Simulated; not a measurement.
## SiO2 (P3_221): O_i (8-fold void), q = 0

Wanted: the geometry of O_i (8-fold void) at charge 0 in SiO2 (P3_221), and the states that it brings. We take a cell of 72 host atoms with 1 O put in.

Main program and level: unnamed code; plane-wave PAW DFT, PBEsol; relaxation and single points of a defect supercell.

**1. Set-up**

The cell holds 73 atoms: 24 Si and 49 O. Cell: a = 9.896 Å, b = 9.896 Å, c = 10.882 Å, α = 90.0°, β = 90.0°, γ = 120.0°. It derives from SiO2 (space group P3_221). Nearest the centre at fractional (1.000, 0.174, 0.417): O73 at 0.00 Å, O53 at 2.28 Å, O4 at 2.28 Å, O59 at 2.28 Å, O7 at 2.28 Å, O15 at 2.39 Å, O45 at 2.39 Å, Si11 at 2.48 Å.

Structure file:

```xyz
73
Lattice="9.8960 0.0000 0.0000 -4.9480 8.5702 0.0000 0.0000 0.0000 10.8825" Properties=species:S:1:pos:R:3 pbc="T T T"
Si   -1.1637    2.0156    1.8137
Si    1.3103    2.2695    0.0000
Si    2.3274    0.0000    3.6275
O    -1.0931    3.1412    2.9807
O     0.7930    3.6611    4.7945
O     0.3002    1.7678    1.1670
O     1.3809    1.1438    4.2742
O     2.7742    2.5173    0.6467
O     3.2670    0.6239    2.4605
Si   -1.1637    2.0156    7.2550
Si    1.3103    2.2695    5.4412
Si    2.3274    0.0000    9.0687
O    -1.0931    3.1412    8.4220
O     0.7930    3.6611   10.2357
O     0.3002    1.7678    6.6082
O     1.3809    1.1438    9.7155
O     2.7742    2.5173    6.0880
O     3.2670    0.6239    7.9017
Si   -3.6377    6.3007    1.8137
Si   -1.1637    6.5546    0.0000
Si   -0.1466    4.2851    3.6275
O    -3.5671    7.4263    2.9807
O    -1.6810    7.9462    4.7945
O    -2.1738    6.0529    1.1670
O    -1.0931    5.4289    4.2742
O     0.3002    6.8024    0.6467
O     0.7930    4.9090    2.4605
Si   -3.6377    6.3007    7.2550
Si   -1.1637    6.5546    5.4412
Si   -0.1466    4.2851    9.0687
O    -3.5671    7.4263    8.4220
O    -1.6810    7.9462   10.2357
O    -2.1738    6.0529    6.6082
O    -1.0931    5.4289    9.7155
O     0.3002    6.8024    6.0880
O     0.7930    4.9090    7.9017
Si    3.7843    2.0156    1.8137
Si    6.2583    2.2695    0.0000
Si    7.2754    0.0000    3.6275
O     3.8549    3.1412    2.9807
O     5.7410    3.6611    4.7945
O     5.2481    1.7678    1.1670
O     6.3288    1.1438    4.2742
O     7.7221    2.5173    0.6467
O     8.2149    0.6239    2.4605
Si    3.7843    2.0156    7.2550
Si    6.2583    2.2695    5.4412
Si    7.2754    0.0000    9.0687
O     3.8549    3.1412    8.4220
O     5.7410    3.6611   10.2357
O     5.2481    1.7678    6.6082
O     6.3288    1.1438    9.7155
O     7.7221    2.5173    6.0880
O     8.2149    0.6239    7.9017
Si    1.3103    6.3007    1.8137
Si    3.7843    6.5546    0.0000
Si    4.8014    4.2851    3.6275
O     1.3809    7.4263    2.9807
O     3.2670    7.9462    4.7945
O     2.7742    6.0529    1.1670
O     3.8549    5.4289    4.2742
O     5.2481    6.8024    0.6467
O     5.7410    4.9090    2.4605
Si    1.3103    6.3007    7.2550
Si    3.7843    6.5546    5.4412
Si    4.8014    4.2851    9.0687
O     1.3809    7.4263    8.4220
O     3.2670    7.9462   10.2357
O     2.7742    6.0529    6.6082
O     3.8549    5.4289    9.7155
O     5.2481    6.8024    6.0880
O     5.7410    4.9090    7.9017
O     9.0362    1.4891    4.5344
```

The host's dielectric constants go in as inputs: (2.49, 2.49, 2.52) for the electrons alone, (4.62, 4.62, 4.85) with the ions, from a response run on this crystal (DFPT, PBEsol) at that run's own cell.

The cell's shortest repeat is 9.9 Å.

The run is spin-polarised, with the moment locked to 2 μB.

**2. Relaxing the atoms, PBEsol**

Each atom starts 0.05 Å or so off its site in a random direction: a symmetric start keeps its symmetry, and would miss off-centre moves and Jahn–Teller distortions. Forces are taken at one point at (¼, ¼, ¼). The moment is locked at 2 μB to get this spin state; other moments, where tried, are runs of their own.

q0_M2.relax/input.yaml

```yaml
crystal:
  lattice:
    - [4.94798667, 0.0, 0.0]
    - [-2.47399333, 4.28508215, 0.0]
    - [0.0, 0.0, 5.44123921]
  atoms:
    - { symbol: Si, position: [0.0, 0.47037431, 0.33333333] }
    - { symbol: Si, position: [0.52962569, 0.52962569, 0.0] }
    - { symbol: Si, position: [0.47037431, 0.0, 0.66666667] }
    - { symbol: O, position: [0.1456078, 0.73306497, 0.54780649] }
    - { symbol: O, position: [0.58745717, 0.8543922, 0.88113982] }
    - { symbol: O, position: [0.26693503, 0.41254283, 0.21447315] }
    - { symbol: O, position: [0.41254283, 0.26693503, 0.78552685] }
    - { symbol: O, position: [0.8543922, 0.58745717, 0.11886018] }
    - { symbol: O, position: [0.73306497, 0.1456078, 0.45219351] }
  supercell: [2, 2, 2]
  defects:
    - { interstitial: { symbol: O, position: [1.0, 0.173757, 0.416667] } }
basis:
  ecutwfc: 420
  xc_grid: 2
hamiltonian:
  xc: pbesol
kpoints:
  mp_grid: { grid: [1, 1, 1], shift: [0.25, 0.25, 0.25] }
magnetization:
  spin_polarized: true
  initial_magnetization: 2
  spin_locking: { lock_magnetization: hard }
scf:
  occupations: { method: fixed }
  max_iter: 80
output:
  forces: true
  charged_corrections: { epsilon: [2.49, 2.49, 2.52], static_epsilon: [4.62, 4.62, 4.85] }
relax:
  f_tol: 0.02
  max_steps: 80
  random_displacement: { amplitude: 0.05, seed: 796 }
checkpoint:
  write: "../q0_M2.relax.run"
  compress: false
  write_wavefunctions: true
  write_every: 100000
```

The run is started by

```sh
> dft run input.yaml --threads 8 --pin off --max-ram 22609MiB --backend cpu --events-out ev --progress --plain --runs-dir out
```

Numbers of over 12 decimals in the logs are rounded to 6 here.

The program printed:

```text
[... repeated set-up lines and file paths are left out, and long positions are rounded to six places ...]
Engine: dft, aarch64-unknown-linux-gnu
Pseudopotentials: kind: paw
Pseudopotential: Si, paw, valence charge 4, recommended cutoff 420 eV (normal), Si.paw
Pseudopotential: O, paw, valence charge 6, recommended cutoff 420 eV (normal), O.paw
Functional definition: PBEsol
  exchange = pbesol_x
  correlation = pbesol_c
Crystal: 73 atoms, lattice volume = 922.944 Å³
Basis set: ecut = 420 eV, 18049 PW (Γ), exchange–correlation on 144×144×150 points (8 copies of the dense FFT grid, shifted against one another)
Bands: 269, of which v1, the nominal top of the filled ones, is band 195 counted from 1 (194 counted from 0)
Symmetry: 1 space group operations
k-points: 1
Non-local potential: Si, projectors of the file, l = 0: 2, l = 1: 2, l = 2: 2
Non-local potential: O, projectors of the file, l = 0: 2, l = 1: 2, l = 2: 1
PAW form: soft (Blöchl's): semilocal exchange-correlation on the pseudo side does not see the compensation charge
PAW frozen core: Si, regenerated for the run's functional, and the local potential with it (the file was generated under x = pbe(κ = 0.804, μ = 0.219515), c = pbe(β = 0.066725))
PAW frozen core: O, regenerated for the run's functional, and the local potential with it (the file was generated under x = pbe(κ = 0.804, μ = 0.219515), c = pbe(β = 0.066725))
PAW one-centre angular grid: Si, 110 points (default); XC on 64 Gauss nodes
PAW one-centre angular grid: O, 110 points (default); XC on 64 Gauss nodes
Initial density: superposition of atomic densities (chi_scale 0.1, normalization cell, long waves kept (reshape's long-wave potential 0.19 eV rms))
Starting moments: Σ|m| = 2 μB on 73 of 73 sites
Initial wavefunctions: pseudopotential atomic-orbital guess
Functional: x = pbesol(κ = 0.804, μ = 0.123457), c = pbesol(β = 0.046)
SCF iter   1: F=—  HF=-42506.122847 eV  |F-HF|=—  |Δ(HF+E_count)|=         —  Δρ=6.73e-2 (↑6.09e-2 ↓6.73e-2)  dr2=1.27e2  dr2_m=3.13e0  M=2.000 μB ∫|m|=2.093 μB  β_m=0.30  ethr=3.10e-3  ⟨swp⟩=4.0  Hψ=1898  notcnv=0  defer=138
preconditioner: auto → Resta (q_TF=auto, 2.363 Å⁻¹)  ε∞=2.9  [insulator: Δε(μ)=0.527 eV  Ē_g=17.699 eV  n_scr=212 (ndim 8)  ℏωp=24.1 eV  f_vac=0.007  ε∞_Penn≈2.9]
spin=Collinear: Resta preconditioning applied to the charge; magnetization (m = ρ↑ − ρ↓) channel mixes plain (no charge-response kernel on spin).
SCF iter   2: F=—  HF=-42475.984540 eV  |F-HF|=—  |Δ(HF+E_count)|=    3.01e1  Δρ=3.28e-2 (↑3.06e-2 ↓3.28e-2)  dr2=2.75e1  dr2_m=1.53e0  M=2.000 μB ∫|m|=2.074 μB  β_m=0.42  ethr=3.10e-3  ⟨swp⟩=3.0  Hψ=955  notcnv=0  defer=143
SCF iter   3: F=—  HF=-42470.060805 eV  |F-HF|=—  |Δ(HF+E_count)|=    5.92e0  Δρ=1.43e-2 (↑1.38e-2 ↓1.43e-2)  dr2=2.84e0  dr2_m=3.14e-1  M=2.000 μB ∫|m|=2.071 μB  β_m=0.65  ethr=3.10e-3  ⟨swp⟩=2.0  Hψ=853  notcnv=0  defer=143
SCF iter   4: F=—  HF=-42470.161845 eV  |F-HF|=—  |Δ(HF+E_count)|=   1.01e-1  Δρ=3.93e-3 (↑3.71e-3 ↓3.93e-3)  dr2=4.43e-1  dr2_m=6.89e-3  M=2.000 μB ∫|m|=2.084 μB  β_m=0.55  ethr=7.28e-4  ⟨swp⟩=2.5  Hψ=824  notcnv=0  defer=143
SCF iter   5: F=—  HF=-42470.108531 eV  |F-HF|=—  |Δ(HF+E_count)|=   5.33e-2  Δρ=9.50e-4 (↑8.15e-4 ↓9.50e-4)  dr2=2.70e-2  dr2_m=9.00e-4  M=2.000 μB ∫|m|=2.087 μB  β_m=0.74  ethr=1.13e-4  ⟨swp⟩=2.5  Hψ=854  notcnv=0  defer=144
SCF iter   6: F=—  HF=-42470.138531 eV  |F-HF|=—  |Δ(HF+E_count)|=   3.00e-2  Δρ=4.39e-4 (↑3.86e-4 ↓4.39e-4)  dr2=4.12e-3  dr2_m=1.38e-4  M=2.000 μB ∫|m|=2.087 μB  β_m=0.80  ethr=6.93e-6  ⟨swp⟩=2.5  Hψ=732  notcnv=0  defer=144
SCF iter   7: F=—  HF=-42470.142345 eV  |F-HF|=—  |Δ(HF+E_count)|=   3.81e-3  Δρ=2.47e-4 (↑1.87e-4 ↓2.47e-4)  dr2=1.30e-3  dr2_m=4.25e-5  M=2.000 μB ∫|m|=2.087 μB  β_m=0.68  ethr=1.06e-6  ⟨swp⟩=2.0  Hψ=791  notcnv=0  defer=144
SCF iter   8: F=—  HF=-42470.142421 eV  |F-HF|=—  |Δ(HF+E_count)|=   7.66e-5  Δρ=6.65e-5 (↑4.58e-5 ↓6.65e-5)  dr2=8.70e-5  dr2_m=1.01e-5  M=2.000 μB ∫|m|=2.087 μB  β_m=0.83  ethr=3.35e-7  ⟨swp⟩=2.0  Hψ=811  notcnv=0  defer=144
SCF iter   9: F=—  HF=-42470.142555 eV  |F-HF|=—  |Δ(HF+E_count)|=   1.34e-4  Δρ=2.81e-5 (↑2.81e-5 ↓2.63e-5)  dr2=1.89e-5  dr2_m=1.82e-7  M=2.000 μB ∫|m|=2.087 μB  β_m=0.71  ethr=2.23e-8  ⟨swp⟩=2.0  Hψ=859  notcnv=0  defer=144
SCF iter  10: F=-42470.142558 eV  HF=-42470.142557 eV  |F-HF|=1.23e-6  |Δ(HF+E_count)|=   1.27e-6  Δρ=8.32e-6 (↑5.53e-6 ↓8.32e-6)  dr2=1.04e-6  dr2_m=9.64e-8  M=2.000 μB ∫|m|=2.087 μB  ethr=2.56e-9  ⟨swp⟩=4.0  Hψ=1541  notcnv=0
SCF 1 converged in 10 iterations: F = -42470.142558 eV  dr2 = 1.04e-6
  greatest PAW one-centre occupation: 0.897 electrons in one spin orbital (limit 2), on the O atom at site 72 (counted from 0), in its partial waves of l = 0
relax step   1: F+E_penalty+E_count = -42470.14255778 eV  Δ(F+E_penalty+E_count) = +0.000e0 eV  max|allowed force component| = 4.115e0 eV/Å  Δτ_max = 0.0000 Å  (10 SCF iters, dr2 threshold 1.00e-5 eV, accepted)
[... the SCF cycles and remarks between the steps are left out from here to the last step ...]
relax step   2: F+E_penalty+E_count = -42472.14444380 eV  Δ(F+E_penalty+E_count) = -2.002e0 eV  max|allowed force component| = 2.435e0 eV/Å  Δτ_max = 0.1108 Å  (6 SCF iters, dr2 threshold 1.00e-4 eV, accepted)
relax step   3: F+E_penalty+E_count = -42473.44273594 eV  Δ(F+E_penalty+E_count) = -1.298e0 eV  max|allowed force component| = 6.244e-1 eV/Å  Δτ_max = 0.2000 Å  (8 SCF iters, dr2 threshold 1.00e-4 eV, accepted)
relax step   4: F+E_penalty+E_count = -42473.55957720 eV  Δ(F+E_penalty+E_count) = -1.168e-1 eV  max|allowed force component| = 3.053e-1 eV/Å  Δτ_max = 0.1400 Å  (8 SCF iters, dr2 threshold 2.56e-5 eV, accepted)
relax step   5: F+E_penalty+E_count = -42473.60925042 eV  Δ(F+E_penalty+E_count) = -4.967e-2 eV  max|allowed force component| = 2.097e-1 eV/Å  Δτ_max = 0.1454 Å  (8 SCF iters, dr2 threshold 6.13e-6 eV, accepted)
relax step   6: F+E_penalty+E_count = -42473.63815408 eV  Δ(F+E_penalty+E_count) = -2.890e-2 eV  max|allowed force component| = 2.537e-1 eV/Å  Δτ_max = 0.1357 Å  (8 SCF iters, dr2 threshold 1.05e-5 eV, accepted)
relax step   7: F+E_penalty+E_count = -42473.62731037 eV  Δ(F+E_penalty+E_count) = +1.084e-2 eV  max|allowed force component| = 4.727e-1 eV/Å  Δτ_max = 0.2000 Å  (7 SCF iters, dr2 threshold 3.04e-5 eV, rejected (line search))
relax step   8: F+E_penalty+E_count = -42473.65939574 eV  Δ(F+E_penalty+E_count) = -2.124e-2 eV  max|allowed force component| = 2.716e-1 eV/Å  Δτ_max = 0.0978 Å  (10 SCF iters, accepted)
relax step   9: F+E_penalty+E_count = -42473.66514615 eV  Δ(F+E_penalty+E_count) = -5.750e-3 eV  max|allowed force component| = 1.559e-1 eV/Å  Δτ_max = 0.0645 Å  (6 SCF iters, dr2 threshold 7.38e-5 eV, accepted)
relax step  10: F+E_penalty+E_count = -42473.64558917 eV  Δ(F+E_penalty+E_count) = +1.956e-2 eV  max|allowed force component| = 3.170e-1 eV/Å  Δτ_max = 0.0685 Å  (7 SCF iters, dr2 threshold 8.01e-6 eV, rejected (line search))
relax step  11: F+E_penalty+E_count = -42473.66634457 eV  Δ(F+E_penalty+E_count) = -1.198e-3 eV  max|allowed force component| = 1.129e-1 eV/Å  Δτ_max = 0.0157 Å  (9 SCF iters, accepted)
relax step  12: F+E_penalty+E_count = -42473.66759913 eV  Δ(F+E_penalty+E_count) = -1.255e-3 eV  max|allowed force component| = 2.290e-2 eV/Å  Δτ_max = 0.0105 Å  (6 SCF iters, dr2 threshold 4.20e-6 eV, accepted)
SCF iter   1: F=—  HF=-42473.668786 eV  |F-HF|=—  |Δ(HF+E_count)|=         —  Δρ=1.78e-4 (↑1.38e-4 ↓1.78e-4)  dr2=1.72e-4  dr2_m=1.26e-4  M=2.000 μB ∫|m|=2.112 μB  β_m=0.30  ethr=5.05e-7  ⟨swp⟩=4.0  Hψ=1064  notcnv=0  defer=144
SCF iter   2: F=—  HF=-42473.668820 eV  |F-HF|=—  |Δ(HF+E_count)|=   3.39e-5  Δρ=1.28e-4 (↑9.89e-5 ↓1.28e-4)  dr2=8.23e-5  dr2_m=6.83e-5  M=2.000 μB ∫|m|=2.112 μB  β_m=0.65  ethr=4.40e-8  ⟨swp⟩=2.0  Hψ=701  notcnv=0  defer=138
SCF iter   3: F=—  HF=-42473.667699 eV  |F-HF|=—  |Δ(HF+E_count)|=   1.12e-3  Δρ=3.65e-5 (↑1.82e-5 ↓3.65e-5)  dr2=2.05e-5  dr2_m=1.99e-6  M=2.000 μB ∫|m|=2.112 μB  β_m=0.56  ethr=2.11e-8  ⟨swp⟩=2.0  Hψ=792  notcnv=0  defer=138
SCF iter   4: F=—  HF=-42473.667696 eV  |F-HF|=—  |Δ(HF+E_count)|=   2.73e-6  Δρ=1.24e-5 (↑6.17e-6 ↓1.24e-5)  dr2=1.70e-6  dr2_m=2.79e-7  M=2.000 μB ∫|m|=2.112 μB  β_m=0.63  ethr=5.24e-9  ⟨swp⟩=2.0  Hψ=743  notcnv=0  defer=138
SCF iter   5: F=—  HF=-42473.667696 eV  |F-HF|=—  |Δ(HF+E_count)|=   7.29e-8  Δρ=5.17e-6 (↑3.51e-6 ↓5.17e-6)  dr2=4.40e-7  dr2_m=4.41e-8  M=2.000 μB ∫|m|=2.112 μB  β_m=0.59  ethr=4.35e-10  ⟨swp⟩=2.0  Hψ=743  notcnv=0  defer=138
SCF iter   6: F=-42473.667696 eV  HF=-42473.667696 eV  |F-HF|=5.28e-9  |Δ(HF+E_count)|=   3.78e-8  Δρ=9.54e-7 (↑9.54e-7 ↓8.98e-7)  dr2=2.07e-8  dr2_m=2.15e-9  M=2.000 μB ∫|m|=2.112 μB  ethr=2.56e-11  ⟨swp⟩=2.0  Hψ=1623  notcnv=0
SCF 13 converged in 6 iterations: F = -42473.667696 eV  dr2 = 2.07e-8
relax step  13: F+E_penalty+E_count = -42473.66769571 eV  Δ(F+E_penalty+E_count) = -9.658e-5 eV  max|allowed force component| = 1.672e-2 eV/Å  Δτ_max = 0.0034 Å  (6 SCF iters, accepted)
NSCF: frozen V_eff on 1 k-points
the band table was solved once a step of the walk had ended and its energy, with any forces and stress, was formed, with the checks that follow a solve (2853 applications of the Hamiltonian). They found nothing against the state; [...]
SCF converged after 6 iterations
Stability checked in part: among states of this total moment the steps that led to this state did not find it unstable. No probe was made; neither looks for a lower state of another moment (fixed_total_moment; see scf.lower_state_search)
Magnetization: 2.0000 μB (196.0000 up, 194.0000 down)
Absolute magnetization: 2.1131 μB (∫|ρ↑−ρ↓|, with the PAW one-centre terms)
Spin contamination: 0.0058 ħ² per cell (⟨S²⟩ above its minimum at these occupations)
Per-site moments (μB) at R_I (Å): [(-0.000126835, 0.666275), (-1.9203678571528604e-5, 0.667208), (-9.214121541418721e-6, 0.664762), [... 70 left out ...]
Free energy (F): -42473.667696 eV
Harris-Foulkes:  -42473.667696 eV  (|F-HF|=5.28e-9)
Internal energy: -42473.667696 eV  (E = F + TS)
E sigma→0 (E₀):  -42473.667696 eV
Fermi energy:    2.627174 (↑ 2.521993, ↓ 2.627174) eV
--- Per-component energies (eV) ---
  E_band       = -1712.917649
  E_kinetic    = 9788.463895
  E_local      = -23959.397650  (includes V_loc(G=0)·N_el)
  E_nonlocal   = 2952.462147
  E_hartree    = 8556.486954
  E_xc         = -4906.985027
  E_vxc        = -5737.641797  (∫ρ·V_xc dr)
  E_paw        = -19491.728054  (= ΣΔE_a)
  E_vpaw       = -1869.904570  (= ΣTr[D̂ρ^β])
  E_aug_tail   = 0.126498  (compensation charges beyond the density's cutoff)
  E_ewald      = -15415.583023
  E_core_change = 2.486563  (= ΣΔE_core)
  E_smearing   = -0.000000  (= −TS)
  E_closure    = -0.000000  (closes the sum)
  Σ components = -42473.667696   (vs F -42473.667696, Δ=0.00e0)
--- Forces (eV/Å), atoms counted from 1 ---
  atom   1  Si    -0.00179715    -0.00530138     0.00145568
  atom   2  Si     0.00159737    -0.00201933     0.00025336
  [... 1 atom left out ...]
  atom   4  O      0.00261418     0.00494061     0.00045933
  atom   5  O      0.00185542     0.00057091    -0.00067934
  [... 1 atom left out ...]
  atom   7  O     -0.00108631     0.00323523     0.00101628
  [... 3 atoms left out ...]
  atom  11  Si    -0.00274800    -0.00220209     0.00102979
  [... 3 atoms left out ...]
  atom  15  O      0.00212640     0.00109094     0.00057229
  [... 23 atoms left out ...]
  atom  39  Si     0.01672117    -0.00940774    -0.00319475
  [... 5 atoms left out ...]
  atom  45  O      0.00051021     0.00048079     0.00127777
  [... 7 atoms left out ...]
  atom  53  O     -0.00082461     0.00184772    -0.00088346
  [... 5 atoms left out ...]
  atom  59  O     -0.00362516     0.00371931     0.00164260
  [... 13 atoms left out ...]
  atom  73  O      0.00076357    -0.00033432    -0.00260368
  max |Σ_I F_I| component: 4.45e-5 eV/Å
--- Band table (eV) ---
  k-point 0 ↑: bands = ["-16.9371", "-16.6664", "-16.5991", "-16.5674", [... 261 left out ...] "14.1586", "14.2157", "14.2500", "14.2754"]
  k-point 0 ↓: bands = ["-16.7563", "-16.5969", "-16.5804", "-16.5327", [... 261 left out ...] "14.1654", "14.2274", "14.2592", "14.2869"]
--- Relaxed structure (13 steps of the walk, 11 accepted, 0 SCFs on fresh bases) ---
  F+E_penalty+E_count = -42473.66769571 eV   max|allowed force component| = 1.672e-2 eV/Å
  atoms:
    - { symbol: Si, position: [0.003935, 0.239394, 0.158247] }
    - { symbol: Si, position: [0.268184, 0.262409, 0.000293] }
    [... 1 atom left out ...]
    - { symbol: O, position: [0.077198, 0.376018, 0.261960] }
    - { symbol: O, position: [0.289553, 0.424192, 0.436010] }
    [... 1 atom left out ...]
    - { symbol: O, position: [0.219688, 0.134636, 0.394284] }
    [... 3 atoms left out ...]
    - { symbol: Si, position: [0.266039, 0.266117, 0.499341] }
    [... 3 atoms left out ...]
    - { symbol: O, position: [0.136718, 0.209248, 0.608702] }
    [... 23 atoms left out ...]
    - { symbol: Si, position: [0.749625, 0.019245, 0.339502] }
    [... 5 atoms left out ...]
    - { symbol: O, position: [0.860344, 0.076473, 0.212417] }
    [... 7 atoms left out ...]
    - { symbol: O, position: [0.925302, 0.294185, 0.561791] }
    [... 5 atoms left out ...]
    - { symbol: O, position: [0.770998, 0.910268, 0.445055] }
    [... 13 atoms left out ...]
    - { symbol: O, position: [-0.049391, 0.144580, 0.403029] }
```

Run time: 5.3 min. Hardware: 8 threads of Arm Neoverse V2, shared host; peak memory 2.8 GiB; 26 min of CPU time.

Step by step:

```tsv
step	energy less that of the first step (eV)	largest force component (eV/Å)
1	0.0000	4.1155
2	-2.0019	2.4353
3	-3.3002	0.6244
4	-3.4170	0.3053
5	-3.4667	0.2097
6	-3.4956	0.2537
7	-3.4848	0.4727
8	-3.5168	0.2716
9	-3.5226	0.1559
10	-3.5030	0.3170
11	-3.5238	0.1129
12	-3.5250	0.0229
13	-3.5251	0.0167
```

Relaxation steps 7, 10 were tried and not accepted.

The atoms that moved most (Å, from the sites as typed, ahead of the random displacement, the mean shift of all atoms taken out):

```tsv
atom	dx	dy	dz	length
O73	-0.348	-0.253	-0.148	0.455
O59	-0.145	-0.148	0.049	0.213
Si39	0.044	0.162	0.068	0.181
O45	-0.083	0.029	-0.148	0.172
O43	-0.160	0.006	0.048	0.167
O4	-0.008	0.078	-0.129	0.151
O58	0.040	0.139	0.006	0.145
O44	0.051	0.016	-0.125	0.136
```

The largest force component ends at 0.0167 eV/Å, within the tolerance of 0.02 eV/Å. The energy fell by 3.53 eV, counted from the randomly displaced start.

Neighbours of O73 at the end:

```tsv
atom	distance (Å)
Si39	1.872
O59	2.150
O45	2.226
O53	2.369
O4	2.510
O43	2.521
O7	2.715
O15	2.763
Si1	2.786
```

Among the atoms that came to bonding distance: Si39–O73 1.87 Å (from 2.48).

(Continued in part 2 of 2.)

[Logs are printed without paths, hosts, clocks, repeated set-up lines and the standing remarks that a program may print on its own settings, such as how far it seeks lower states.]

[Hosts, paths, dates, database ids (printed as entryN), source tags and the programs' standing remarks are cut or masked in the printed files.]

[A defect's name tells the site on which it was built; relaxed atoms can leave that site.]

[For some hosts the program warned that the k-mesh of the response run may be too coarse for force constants and the static dielectric constant; such warnings are not shown here.]
